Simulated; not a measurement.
# Where Ga_Ba puts its levels in the gap of BaBr2 (Pnma)

Wanted: the transition levels of a substitutional impurity in BaBr2 (Pnma), from a cell of 48 host atoms with 1 Ba taken out and 1 Ga put in.

Calculated with an electronic-structure code; place-levels on PBEsol runs: charge-transition levels and formation energies with image-charge correction and potential alignment at the atomic sites.

## 1. The structure

The cell holds 48 atoms: 15 Ba, 32 Br and 1 Ga. Its edges and angles: a = 16.301 Å, b = 12.755 Å, c = 9.828 Å, α = 90.0°, β = 90.0°, γ = 50.3°. It derives from BaBr2 (space group Pnma). Nearest the centre at fractional (0.561, 0.625, 0.618): Ga29 at 0.00 Å, Br43 at 3.18 Å, Br22 at 3.20 Å, Br45 at 3.20 Å, Br48 at 3.26 Å, Br14 at 3.34 Å, Br16 at 3.36 Å, Br39 at 3.36 Å.

The host's dielectric constants go in as inputs: (3.83, 3.85, 3.88) for the electrons alone, (11.31, 10.18, 11.19) with the ions, computed on the host (DFPT, PBEsol).

The cell's shortest repeat is 9.8 Å.

## 2. The runs of each charge state

A transition level is the Fermi level at which two charge states cost the same, so each charge needs its own total energy, at its own relaxed structure.

Random displacements of about 0.05 Å break the site symmetry at the start, so that the relaxation can reach a distorted minimum if there is one. Forces are taken at one point at (¼, ¼, ¼). The cell holds 1 electron fewer than the neutral one, with a uniform background that keeps it neutral on the whole.

One of the inputs; charge, spin and start change from state to state.

Input file qp1.relax/input.yaml:

```yaml
crystal:
  lattice:
    - [16.30121707, 0.0, 0.0]
    - [8.15060853, 9.81140198, 0.0]
    - [0.0, 0.0, 9.82773325]
  atoms:
    - { symbol: Ba, position: [0.06124692, 0.125, 0.88236492] }
    - { symbol: Ba, position: [0.31124692, 0.625, 0.88236492] }
[... 3 atom lines left out ...]
    - { symbol: Ba, position: [0.31124692, 0.125, 0.61763508] }
    - { symbol: Ba, position: [0.18875308, 0.875, 0.38236492] }
    - { symbol: Ba, position: [0.43875308, 0.375, 0.38236492] }
[... 5 atom lines left out ...]
    - { symbol: Br, position: [0.45145116, 0.625, 0.33080034] }
[... 1 atom line left out ...]
    - { symbol: Br, position: [0.29854884, 0.875, 0.66919966] }
[... 5 atom lines left out ...]
    - { symbol: Br, position: [0.4910067, 0.875, 0.4297868] }
[... 1 atom line left out ...]
    - { symbol: Br, position: [0.2589933, 0.625, 0.5702132] }
[... 1 atom line left out ...]
    - { symbol: Ba, position: [0.81124692, 0.625, 0.88236492] }
[... 2 atom lines left out ...]
    - { symbol: Ga, position: [0.56124692, 0.625, 0.61763508] }
    - { symbol: Ba, position: [0.81124692, 0.125, 0.61763508] }
    - { symbol: Ba, position: [0.68875308, 0.875, 0.38236492] }
    - { symbol: Ba, position: [0.93875308, 0.375, 0.38236492] }
    - { symbol: Br, position: [0.70145116, 0.625, 0.16919966] }
[... 1 atom line left out ...]
    - { symbol: Br, position: [0.54854884, 0.875, 0.83080034] }
    - { symbol: Br, position: [0.79854884, 0.375, 0.83080034] }
[... 2 atom lines left out ...]
    - { symbol: Br, position: [0.54854884, 0.375, 0.66919966] }
[... 3 atom lines left out ...]
    - { symbol: Br, position: [0.5089933, 0.625, 0.9297868] }
[... 1 atom line left out ...]
    - { symbol: Br, position: [0.7410067, 0.375, 0.4297868] }
[... 2 atom lines left out ...]
    - { symbol: Br, position: [0.7589933, 0.625, 0.5702132] }
  host:
    repeats: [2, 1, 1]
    atoms:
      - { symbol: Ba, position: [0.12249383, 0.125, 0.88236492] }
      - { symbol: Ba, position: [0.62249383, 0.625, 0.88236492] }
      # ... 22 more atoms of the perfect host
total_charge: 1
basis:
  ecutwfc: 420
  xc_grid: 2
hamiltonian:
  xc: pbesol
kpoints:
  mp_grid: { grid: [1, 1, 1], shift: [0.25, 0.25, 0.25] }
scf:
  occupations: { method: fixed }
  max_iter: 100
output:
  forces: true
  charged_corrections:
    epsilon: [3.83, 3.85, 3.88]
    static_epsilon: [11.31, 10.18, 11.19]
    defect_position: [0.561384, 0.625, 0.616594]
relax:
  f_tol: 0.02
  max_steps: 80
  random_displacement: { amplitude: 0.05, seed: 1855 }
checkpoint:
  write: "../qp1.relax.run"
  compress: false
  write_wavefunctions: true
  write_every: 100000
```

Started as:

```sh
$ dft run input.yaml --threads 4 --pin off --max-ram 6594MiB --backend cpu --events-out ev --progress --plain --runs-dir out
```

The run of this state that the levels use, under PBEsol:

Input file qp1.point/input.yaml:

```yaml
crystal:
  checkpoint: "../qp1.relax.run"
  host: checkpoint
total_charge: 1
basis:
  ecutwfc: 420
  xc_grid: 2
hamiltonian:
  xc: pbesol
kpoints:
  mp_grid: { grid: [1, 1, 1], shift: [0.25, 0.25, 0.25] }
scf:
  occupations: { method: fixed }
  max_iter: 100
output:
  forces: true
  eigenvalues: true
  charged_corrections:
    epsilon: [3.83, 3.85, 3.88]
    static_epsilon: [11.31, 10.18, 11.19]
    defect_position: [0.561384, 0.625, 0.616594]
  eigenstates: { localisation: true }
  populations: true
  band_densities: [{ bands: [v1, v1] }, { bands: [c1, c1] }]
  write_density: true
  write_potential: true
  volumetric_format: npy
checkpoint:
  read: "../qp1.relax.run"
  write: "../qp1.point.run"
  compress: false
  write_wavefunctions: false
  write_every: 100000
```

Relaxations under PBEsol at one point at (¼, ¼, ¼); times on 4 threads of Arm Neoverse V1, shared host:

```csv
charge,moment (μB),occupations,outcome,steps,largest displacement against the far atoms (Å),time
0,1,fixed,converged,12,0.97,8.2 min
+1,0,fixed,converged,19,1.91,5.5 min
```

Single points under PBEsol at one point at (¼, ¼, ¼); times on 4 threads of Arm Neoverse V1, shared host:

```csv
charge,moment (μB),occupations,outcome,time
0,1,fixed,converged,48 s
+1,0,fixed,converged,21 s
```

Distances (Å) from Ga29 to the nearest atoms after relaxation with PBEsol:

```csv
charge,moment (μB),1.,2.,3.,4.,5.,6.
0,1,Br 2.56,Br 2.76,Br 2.77,Br 2.78,Br 2.78,Br 3.72
+1,0,Br 2.29,Br 2.37,Br 2.39,Br 2.40,Br 3.66,Br 3.99
```

## 3. Levels against the band edges, PBEsol

A charged cell interacts with its images and the background, and its potential has another zero than the host's. place-levels removes the first by a point-charge model, screened by the static dielectric constant since the ions have relaxed around the charge, and the second by comparing potentials at atoms far from the defect.

The host is a run of the defect-free crystal in the same cutoffs, grids and k-points, so that basis and sampling errors cancel in part in the differences. The host is run in a cell of 24 atoms on a matching mesh. Its band edges are searched through the zone by a band path, so the gap is smaller than, or equal to, that on the mesh. Chemical potentials are energies per atom of Ba (bcc) and Ga (alpha-Ga (Cmce)), run with the same functional and cutoff.

Input file levels.point.yaml:

```yaml
host:
  run: host.point.run
states: [q0_M1.point.run, qp1.point.run]
geometry_from:
  q0_M1.point.run: q0_M1.relax.run
  qp1.point.run: qp1.relax.run
  host.point.run: host.relax.run
chemical_potentials:
  Ba:
    energy: -5862.611346
    dataset: <sha256 of the dataset>
  Ga:
    energy: -3743.200989
    dataset: "<sha256 of the dataset>"
```

Started as:

```sh
$ dft place-levels levels.point.yaml -- --threads 4 --pin off --max-ram 6594MiB
```

Numbers of over 12 decimals in the logs are rounded to 6 here.

The program printed:

```text
(+1/0) 1.744 eV above the valence edge, 2.371 eV under the conduction edge
formation energy of charge +1: +4.111 eV with the Fermi level at the valence edge
formation energy of charge 0: +5.855 eV with the Fermi level at the valence edge
  edges by pbesol, gap 4.115 eV; the host is sampled to repeats of 12.76 Å
  the defect's cells are sampled to repeats of 12.76 Å, like sampling
  charge +1: -179357.7006 eV with its correction of -0.011 eV, at epsilon [11.31, 10.18, 11.19], aligned at sites: -0.1686 eV, mean over 36 atomic sites at or beyond 4.91 Å from the host's site at [0.5612, 0.6250, 0.6176] by the defect at [0.5614, 0.6250, [...]
  charge 0: +0.000 eV for its dipole among its images, +0.000 omitted
  of states[1] (qp1.point.run): how wide its charge is, is not read beside other atoms or cores, and a band state would take no correction. [...]
```

Run time: 0.14 s. Hardware: 4 threads of Arm Neoverse V1, shared host.

Levels between the charges placed, in eV above the valence top:

```csv
,gap (eV),(+1/0)
PBEsol,4.11,1.74
```

Corrections by state:

```csv
charge,moment (μB),image terms and alignment (eV),band filling (eV),ε used,"over the lowest of its charge, as the program ranks them, band filling apart (eV)"
+1,0.0,-0.011,-,"principal values (10.18, 11.19, 11.31)",0.000
0,1.0,0.000,-,-,0.000
```

From the program's caveats on the states, each cut to its opening words:

- charge +1: how wide its charge is, is not read beside other atoms or cores, and a band state would take no correction
- charge +1: its sublattices stand up to 0.1512 Å off the host's, which by the two runs' forces adds about +0.01 eV to its energy against the host's, and moves the band [...]

Chemical potentials of the elements' reference phases, run alike. Formation energy by charge state (elemental references; gap 4.11 eV):

```csv
charge,at valence top (eV),at conduction bottom (eV),correction included (eV)
+1,4.11,8.23,-0.01
0,5.85,5.85,0.00
```

```
Fermi level (eV)  lowest formation energy (eV)
            0.00                          4.11
            0.37                          4.48
            0.75                          4.86
            1.12                          5.23
            1.49                          5.61
            1.87                          5.85
            2.25                          5.85
            2.62                          5.85
            2.99                          5.85
            3.37                          5.85
            3.74                          5.85
            4.11                          5.85
```

The lowest state changes at 1.74 eV (+1/0) above the valence top.

## 4. What came out

| Item | Value |
| --- | --- |
| gap of the host | 4.11 eV (PBEsol) |
| level (plus 1/0) | 1.74 eV above the valence top |
| lowest of the charges placed, just above the valence top (0.02 eV) | +1 |
| lowest of the charges placed, just below the conduction bottom (0.02 eV) | 0 |
| lowest formation energy at mid-gap of the charges run, elemental references | 5.85 eV |

**Reading.** Of the charges placed (0 and +1), the lowest changes at 1.74 eV (+1/0) above the valence top, in a gap of 4.11 eV. Charges above +1 and below 0 were not placed, so these runs say nothing of levels that involve them. States placed: +1 at 0 μB; 0 at 1 μB. Other spin states or structures, where not listed, weren't placed. At charge 0 and +1 the atom put in ends up to 1.0 Å from its starting place, so the name tells the start alone and the levels can join different sites. Ga is taken at its element; compounds, which aren't counted here, bound the chemical potentials and would shift these formation energies. Limits: one k-point off the zone centre stands for the whole zone; PBEsol makes the gap too small and tends to spread out bound carriers; spin–orbit coupling, which can matter with heavy atoms, is left out.

[Logs are printed without paths, hosts, clocks, repeated set-up lines and the standing remarks that a program may print on its own settings, such as how far it seeks lower states.]

[Hosts, paths, dates, database ids (printed as entryN), source tags and the programs' standing remarks are cut or masked in the printed files.]

[Where a table of states has a column of steps, it counts the stored structures, which are thinned; the runs took as many ionic steps or more.]

[A defect's name tells the site on which it was built; relaxed atoms can leave that site.]

[For some hosts the program warned that the k-mesh of the response run may be too coarse for force constants and the static dielectric constant; such warnings are not shown here.]
